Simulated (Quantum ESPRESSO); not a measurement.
# The (100) face of bcc K (6-atom slab): surface electronic structure, part 3 of 7

How far below the vacuum do the levels of the (100) face of bcc K (6-atom slab) lie, and where along the normal do they sit?

Quantum ESPRESSO 7.5; DFT, PBEsol, plane waves, ultrasoft GBRV pseudopotentials, scalar-relativistic.

So far. Step 2 (The crystal that the slab is cut from): The run ends at a pressure of -0.55 GPa.

## (4) Self-consistent run

The self-consistent run comes first.

The input, scf.in:

```
&control
  calculation = 'scf'
  prefix = 'pes'
  outdir = './tmp'
  pseudo_dir = './pp'
  tprnfor = .true.
/
&system
  ibrav = 0
  nat = 6
  ntyp = 1
  ecutwfc = 40.0
  ecutrho = 200.0
  occupations = 'smearing'
  nbnd = 50
  smearing = 'fd'
  degauss = 0.00367
/
&electrons
  conv_thr = 3.6e-08
  mixing_beta = 0.3
  electron_maxstep = 120
  mixing_mode = 'local-TF'
/
ATOMIC_SPECIES
K 39.0983 k_pbesol_v1.4.uspp.F.UPF
CELL_PARAMETERS angstrom
 5.224999970 0.000000000 0.000000000
 0.000000000 5.224999970 0.000000000
 0.000000000 0.000000000 26.062498420
ATOMIC_POSITIONS crystal
K 1.000000000 1.000000000 0.750599550
K 0.500000000 0.500000000 0.650359740
K 1.000000000 1.000000000 0.550119930
K 0.500000000 0.500000000 0.449880110
K 1.000000000 1.000000000 0.349640300
K 0.500000000 0.500000000 0.249400490
K_POINTS automatic
8 8 1 0 0 0
```

On the command line:

```
> OMP_NUM_THREADS=1 mpirun -n 4 pw.x -nk 4 -in scf.in > scf.out
```

Log:

```text
[banner, memory and clock lines left out]
Program PWSCF v.7.5 starts

          URL

     Message from routine setup:
     using ibrav=0 with symmetry is DISCOURAGED, use correct ibrav instead

     G-vector sticks info

     bravais-lattice index     =            0
     lattice parameter (alat)  =       9.8738  a.u.
     unit-cell volume          =    4801.5917 (a.u.)^3
     number of atoms/cell      =            6
     number of atomic types    =            1
     number of electrons       =        54.00
     number of Kohn-Sham states=           50
     kinetic-energy cutoff     =      40.0000  Ry
     charge density cutoff     =     200.0000  Ry
     scf convergence threshold =      3.6E-08
     mixing beta               =       0.3000
     number of iterations used =            8  local-TF  mixing
     Exchange-correlation= SLA  PW   PSX  PSC
                           (   1   4  10   8   0   0   0)

     celldm(1)=   9.873819  celldm(2)=   0.000000  celldm(3)=   0.000000
     celldm(4)=   0.000000  celldm(5)=   0.000000  celldm(6)=   0.000000

     crystal axes: (cart. coord. in units of alat)
               a(1) = (   1.000000   0.000000   0.000000 )
               a(2) = (   0.000000   1.000000   0.000000 )
               a(3) = (   0.000000   0.000000   4.988038 )

     reciprocal axes: (cart. coord. in units 2 pi/alat)
               b(1) = (  1.000000  0.000000  0.000000 )
               b(2) = (  0.000000  1.000000  0.000000 )
               b(3) = (  0.000000  0.000000  0.200480 )

     PseudoPot. # 1 for K  read from file:
     ./pp/k_pbesol_v1.4.uspp.F.UPF
     Pseudo is Ultrasoft + core correction, Zval =  9.0
     Generated by new atomic code, or converted to UPF format
     Using radial grid of  841 points,  6 beta functions with:
                l(1) =   0
                l(2) =   0
                l(3) =   1
                l(4) =   1
                l(5) =   2
                l(6) =   2
     Q(r) pseudized with  6 coefficients,  rinner =    1.500   1.500   1.500
                                                       1.500   1.500

     atomic species   valence    mass     pseudopotential
     K                 9.00    39.09830     K ( 1.00)

     16 Sym. Ops., with inversion, found ( 8 have fractional translation)

   Cartesian axes

     site n.     atom                  positions (alat units)
         1        K      tau(   1) = (   1.0000000   1.0000000   3.7440191  )
         2        K      tau(   2) = (   0.5000000   0.5000000   3.2440191  )
         3        K      tau(   3) = (   1.0000000   1.0000000   2.7440191  )
         4        K      tau(   4) = (   0.5000000   0.5000000   2.2440191  )
         5        K      tau(   5) = (   1.0000000   1.0000000   1.7440191  )
         6        K      tau(   6) = (   0.5000000   0.5000000   1.2440191  )

     number of k points=    15  Fermi-Dirac smearing, width (Ry)=  0.0037
                       cart. coord. in units 2pi/alat
        k(    1) = (   0.0000000   0.0000000   0.0000000), wk =   0.0312500
        k(    2) = (   0.0000000   0.1250000   0.0000000), wk =   0.1250000
        k(    3) = (   0.0000000   0.2500000   0.0000000), wk =   0.1250000
        k(    4) = (   0.0000000   0.3750000   0.0000000), wk =   0.1250000
        k(    5) = (   0.0000000  -0.5000000   0.0000000), wk =   0.0625000
        k(    6) = (   0.1250000   0.1250000   0.0000000), wk =   0.1250000
        k(    7) = (   0.1250000   0.2500000   0.0000000), wk =   0.2500000
        k(    8) = (   0.1250000   0.3750000   0.0000000), wk =   0.2500000
        k(    9) = (   0.1250000  -0.5000000   0.0000000), wk =   0.1250000
        k(   10) = (   0.2500000   0.2500000   0.0000000), wk =   0.1250000
        k(   11) = (   0.2500000   0.3750000   0.0000000), wk =   0.2500000
        k(   12) = (   0.2500000  -0.5000000   0.0000000), wk =   0.1250000
        k(   13) = (   0.3750000   0.3750000   0.0000000), wk =   0.1250000
        k(   14) = (   0.3750000  -0.5000000   0.0000000), wk =   0.1250000
        k(   15) = (  -0.5000000  -0.5000000   0.0000000), wk =   0.0312500

     Dense  grid:   229345 G-vectors     FFT dimensions: (  48,  48, 225)

     Smooth grid:   164035 G-vectors     FFT dimensions: (  40,  40, 200)

     Initial potential from superposition of free atoms

     starting charge      50.9780, renormalised to      54.0000

     negative rho (up, down):  1.802E-04 0.000E+00
     Starting wfcs are   48 randomized atomic wfcs +    2 random wfcs

     per-process dynamical memory:   208.5 Mb

     Self-consistent Calculation

     iteration #  1     ecut=    40.00 Ry     beta= 0.30
     Davidson diagonalization with overlap
     ethr =  1.00E-02,  avg # of iterations =  9.9

     negative rho (up, down):  4.310E-03 0.000E+00

     total energy              =    -341.88782743 Ry
     estimated scf accuracy    <       1.37358016 Ry

     iteration #  2     ecut=    40.00 Ry     beta= 0.30
     Davidson diagonalization with overlap
     ethr =  2.54E-03,  avg # of iterations =  1.1

     negative rho (up, down):  3.266E-02 0.000E+00

     total energy              =    -341.27954955 Ry
     estimated scf accuracy    <       0.93647452 Ry

     iteration #  3     ecut=    40.00 Ry     beta= 0.30
     Davidson diagonalization with overlap
     ethr =  1.73E-03,  avg # of iterations =  2.0

     negative rho (up, down):  3.361E-02 0.000E+00

     total energy              =    -341.48626310 Ry
     estimated scf accuracy    <       0.08320190 Ry

     iteration #  4     ecut=    40.00 Ry     beta= 0.30
     Davidson diagonalization with overlap
     c_bands:  4 eigenvalues not converged
     c_bands:  1 eigenvalues not converged
     ethr =  1.54E-04,  avg # of iterations = 15.7

     negative rho (up, down):  4.153E-02 0.000E+00

     total energy              =    -341.48468679 Ry
     estimated scf accuracy    <       0.04195290 Ry

     iteration #  5     ecut=    40.00 Ry     beta= 0.30
     Davidson diagonalization with overlap
     ethr =  7.77E-05,  avg # of iterations =  3.0

     negative rho (up, down):  4.017E-02 0.000E+00

     total energy              =    -341.48437002 Ry
     estimated scf accuracy    <       0.00858235 Ry

     iteration #  6     ecut=    40.00 Ry     beta= 0.30
     Davidson diagonalization with overlap
     c_bands:  1 eigenvalues not converged
     c_bands:  1 eigenvalues not converged
     ethr =  1.59E-05,  avg # of iterations = 14.6

     negative rho (up, down):  2.062E-02 0.000E+00

     total energy              =    -341.48471436 Ry
     estimated scf accuracy    <       0.00245759 Ry

     iteration #  7     ecut=    40.00 Ry     beta= 0.30
     Davidson diagonalization with overlap
     c_bands:  1 eigenvalues not converged
     ethr =  4.55E-06,  avg # of iterations = 15.5

     negative rho (up, down):  1.100E-02 0.000E+00

     total energy              =    -341.48520056 Ry
     estimated scf accuracy    <       0.00075022 Ry

     iteration #  8     ecut=    40.00 Ry     beta= 0.30
     Davidson diagonalization with overlap
     ethr =  1.39E-06,  avg # of iterations = 12.1

     negative rho (up, down):  8.708E-08 0.000E+00

     total energy              =    -341.48435500 Ry
     estimated scf accuracy    <       0.00315618 Ry

     iteration #  9     ecut=    40.00 Ry     beta= 0.30
     Davidson diagonalization with overlap
     c_bands:  1 eigenvalues not converged
     ethr =  1.39E-06,  avg # of iterations = 14.3

     negative rho (up, down):  2.887E-05 0.000E+00

     total energy              =    -341.48386541 Ry
     estimated scf accuracy    <       0.00085350 Ry

     iteration # 10     ecut=    40.00 Ry     beta= 0.30
     Davidson diagonalization with overlap
     ethr =  1.39E-06,  avg # of iterations =  8.6

     negative rho (up, down):  2.168E-04 0.000E+00

     total energy              =    -341.48419019 Ry
     estimated scf accuracy    <       0.00034903 Ry

     iteration # 11     ecut=    40.00 Ry     beta= 0.30
     Davidson diagonalization with overlap
     ethr =  6.46E-07,  avg # of iterations =  4.3

     negative rho (up, down):  5.502E-07 0.000E+00

     total energy              =    -341.48419028 Ry
     estimated scf accuracy    <       0.00005792 Ry

     iteration # 12     ecut=    40.00 Ry     beta= 0.30
     Davidson diagonalization with overlap
     ethr =  1.07E-07,  avg # of iterations =  3.7

     negative rho (up, down):  3.489E-08 0.000E+00

     total energy              =    -341.48419874 Ry
     estimated scf accuracy    <       0.00000961 Ry

     iteration # 13     ecut=    40.00 Ry     beta= 0.30
     Davidson diagonalization with overlap
     ethr =  1.78E-08,  avg # of iterations =  4.3

     negative rho (up, down):  2.306E-07 0.000E+00

     total energy              =    -341.48420619 Ry
     estimated scf accuracy    <       0.00000081 Ry

     iteration # 14     ecut=    40.00 Ry     beta= 0.30
     Davidson diagonalization with overlap
     ethr =  1.50E-09,  avg # of iterations =  3.9

     negative rho (up, down):  2.842E-07 0.000E+00

     total energy              =    -341.48420600 Ry
     estimated scf accuracy    <       0.00000020 Ry

     iteration # 15     ecut=    40.00 Ry     beta= 0.30
     Davidson diagonalization with overlap
     ethr =  3.62E-10,  avg # of iterations =  4.7

     negative rho (up, down):  1.446E-07 0.000E+00

     total energy              =    -341.48420601 Ry
     estimated scf accuracy    <       0.00000026 Ry

     iteration # 16     ecut=    40.00 Ry     beta= 0.30
     Davidson diagonalization with overlap
     ethr =  3.62E-10,  avg # of iterations =  2.0

     negative rho (up, down):  1.989E-07 0.000E+00

     End of self-consistent calculation

          k = 0.0000 0.0000 0.0000 ( 20387 PWs)   bands (ev):

   -32.0446 -32.0446 -31.7289 -31.7246 -31.6967 -31.6966 -15.5891 -15.5888
   -15.5619 -15.5619 -15.5619 -15.5619 -15.2806 -15.2760 -15.2760 -15.2623
   -15.2525 -15.2525 -15.2345 -15.2263 -15.2237 -15.2237 -15.2208 -15.2208
    -1.8157  -1.4432  -0.8711  -0.1538   0.5683   1.2815   1.8176   2.0215
     2.1797   2.3152   2.7942   3.0023   3.4665   3.7500   3.7500   3.7667
     3.7668   3.8499   3.8499   3.9701   4.0712   4.0998   4.1000   4.2679
     4.4087   4.4088

          k = 0.0000 0.1250 0.0000 ( 20470 PWs)   bands (ev):

   -32.0446 -32.0446 -31.7287 -31.7247 -31.6966 -31.6966 -15.5891 -15.5890
   -15.5638 -15.5637 -15.5619 -15.5618 -15.2819 -15.2806 -15.2747 -15.2604
   -15.2554 -15.2525 -15.2320 -15.2288 -15.2244 -15.2226 -15.2223 -15.2217
    -1.7170  -1.3472  -0.7793  -0.0672   0.6485   1.3488   1.8160   1.8871
     2.1045   2.2370   2.5336   3.0450   3.1187   3.5518   3.5850   3.6920
     3.7053   3.7325   3.7934   3.9886   4.0184   4.1052   4.2514   4.3120
     4.3476   4.4255

          k = 0.0000 0.2500 0.0000 ( 20500 PWs)   bands (ev):

   -32.0445 -32.0445 -31.7281 -31.7250 -31.6966 -31.6966 -15.5888 -15.5888
   -15.5681 -15.5681 -15.5615 -15.5613 -15.2877 -15.2858 -15.2703 -15.2595
   -15.2586 -15.2525 -15.2302 -15.2293 -15.2257 -15.2254 -15.2241 -15.2222
    -1.4258  -1.0642  -0.5093   0.1866   0.8843   1.1621   1.4641   1.5897
[...]
4.2417   4.6639

          k = 0.0000 0.3750 0.0000 ( 20516 PWs)   bands (ev):

[...]
4.2200   4.3972

          k = 0.0000-0.5000 0.0000 ( 20500 PWs)   bands (ev):

[...]
4.3841   4.3843

          k = 0.1250 0.1250 0.0000 ( 20446 PWs)   bands (ev):

[...]
4.3840   4.4035

          k = 0.1250 0.2500 0.0000 ( 20513 PWs)   bands (ev):

[...]
4.4368   4.7042

          k = 0.1250 0.3750 0.0000 ( 20532 PWs)   bands (ev):

[...]
4.6007   4.6020

          k = 0.1250-0.5000 0.0000 ( 20544 PWs)   bands (ev):

[...]
4.5853   4.5854

          k = 0.2500 0.2500 0.0000 ( 20508 PWs)   bands (ev):

[...]
4.7438   4.7527

          k = 0.2500 0.3750 0.0000 ( 20558 PWs)   bands (ev):

[...]
4.7942   4.8421

          k = 0.2500-0.5000 0.0000 ( 20546 PWs)   bands (ev):

[...]
4.5451   4.5452

          k = 0.3750 0.3750 0.0000 ( 20496 PWs)   bands (ev):

[...]
4.3676   4.5413

          k = 0.3750-0.5000 0.0000 ( 20534 PWs)   bands (ev):

[...]
1.7337   1.7337   1.8091   1.8091   2.2052   2.2052   2.4820   2.4820
     2.8796   2.8796   3.2215   3.2215   3.4760   3.4760   4.1148   4.1148
     4.4929   4.4930

          k =-0.5000-0.5000 0.0000 ( 20548 PWs)   bands (ev):

   -32.0441 -32.0441 -31.7261 -31.7261 -31.6963 -31.6963 -15.5866 -15.5866
   -15.5728 -15.5728 -15.5727 -15.5727 -15.2953 -15.2953 -15.2643 -15.2643
   -15.2628 -15.2628 -15.2353 -15.2353 -15.2318 -15.2318 -15.2248 -15.2248
     0.8333   0.8333   1.0284   1.0284   1.2076   1.2076   1.2420   1.2420
     1.5981   1.5981   1.6868   1.6868   2.0977   2.0977   2.6252   2.6252
     2.9475   2.9475   3.0548   3.0548   3.3204   3.3204   3.8224   3.8224
     4.4379   4.4380

     the Fermi energy is     0.2875 ev

!    total energy              =    -341.48420630 Ry
     estimated scf accuracy    <       0.00000002 Ry
     smearing contrib. (-TS)   =      -0.00288983 Ry
     internal energy E=F+TS    =    -341.48131647 Ry

     The total energy is F=E-TS. E is the sum of the following terms:
     one-electron contribution =    -731.13418034 Ry
     hartree contribution      =     364.38669187 Ry
     xc contribution           =     -52.96089339 Ry
     ewald contribution        =      78.22706539 Ry

     convergence has been achieved in  16 iterations

     negative rho (up, down):  1.989E-07 0.000E+00

     Forces acting on atoms (cartesian axes, Ry/au):

     atom    1 type  1   force =     0.00000000    0.00000000    0.00034985
     atom    2 type  1   force =     0.00000000    0.00000000   -0.00037712
     atom    3 type  1   force =     0.00000000    0.00000000    0.00044479
     atom    4 type  1   force =     0.00000000    0.00000000   -0.00044479
     atom    5 type  1   force =     0.00000000    0.00000000    0.00037712
     atom    6 type  1   force =     0.00000000    0.00000000   -0.00034985

     Total force =     0.000962     Total SCF correction =     0.000284
     SCF correction compared to forces is large: reduce conv_thr to get better values

     XML data file, charge density, pseudopotentials, collected wavefunctions

                                        0.00s GPU  (     540 calls)
```

The job ended after 1.8 min (4 MPI ranks of Intel Xeon 6975P-C (Granite Rapids), shared host).

Numbers from this step:

```yaml
free_energy: -4646.1293 eV
fermi_energy: 0.2875 eV
```

## (5) Planar potential and vacuum level

pp.x writes the bare plus Hartree potential and average.x takes its planar mean, whose flat part in the vacuum is the vacuum level.

The input, pp.in:

```
&inputpp
  prefix = 'pes'
  outdir = './tmp'
  filplot = 'v.dat'
  plot_num = 11
/
```

The input, average.in:

```
1
v.dat
1.0
400
3
3.779
```

On the command line:

```
> OMP_NUM_THREADS=1 pp.x -in pp.in > pp.out
> OMP_NUM_THREADS=1 average.x < average.in > average.out
```

Log:

```text
[banner, memory and clock lines left out]
Program POST-PROC v.7.5 starts

          URL

     ./tmp/pes.save/

     IMPORTANT: XC functional enforced from input :
     Exchange-correlation= PBESOL
                           (   1   4  10   8   0   0   0)
     Any further DFT definition will be discarded
     Please, verify this is what you really want

     G-vector sticks info

     negative rho (up, down):  1.989E-07 0.000E+00

     Calling punch_plot, plot_num =  11
     Writing data to file  v.dat
     Message from routine chdens:
     namelist plot not found or invalid, exiting
```

Run time: 3.3 s. Hardware: 1 MPI rank.

Numbers from this step:

- work function, upper face: 2.263 eV
- work function, lower face: 2.263 eV

The planar mean, electrostatic potential oscillates, so the rows of the table below give means over windows of 2.61 Å about each position, cut where the curve ends. Its maxima inside the range that stand out by 2 % of the span (Å: eV): 7.8: 0.957, 10.4: 0.940, 13.0: 0.923, 15.6: 0.940, 18.2: 0.957. Its minima: 6.5: -4.90, 9.1: -4.73, 11.7: -4.77, 14.3: -4.77, 16.9: -4.73, 19.5: -4.90.

From the Fermi level. The planar mean, electrostatic potential by z; means over each step:

| z (Å) | planar mean, electrostatic potential (eV) |
| --- | --- |
| 1.30 | 2.26 |
| 3.92 | 2.02 |
| 6.53 | -1.23 |
| 9.14 | -1.17 |
| 11.75 | -1.21 |
| 14.36 | -1.21 |
| 16.97 | -1.17 |
| 19.58 | -1.23 |
| 22.19 | 2.03 |
| 24.80 | 2.26 |

(Part 3 of 7 ends here.)

[Logs are printed without paths, hosts, clocks, repeated set-up lines and the standing remarks that a program may print on its own settings, such as how far it seeks lower states.]

[Hosts, paths, dates, database ids (printed as entryN), source tags and the programs' standing remarks are cut or masked in the printed files.]

[Maps of the electrostatic potential energy from the unnamed code leave out the sawtooth potential of an applied field or a dipole correction, so their vacuum need not be flat; work functions include it.]
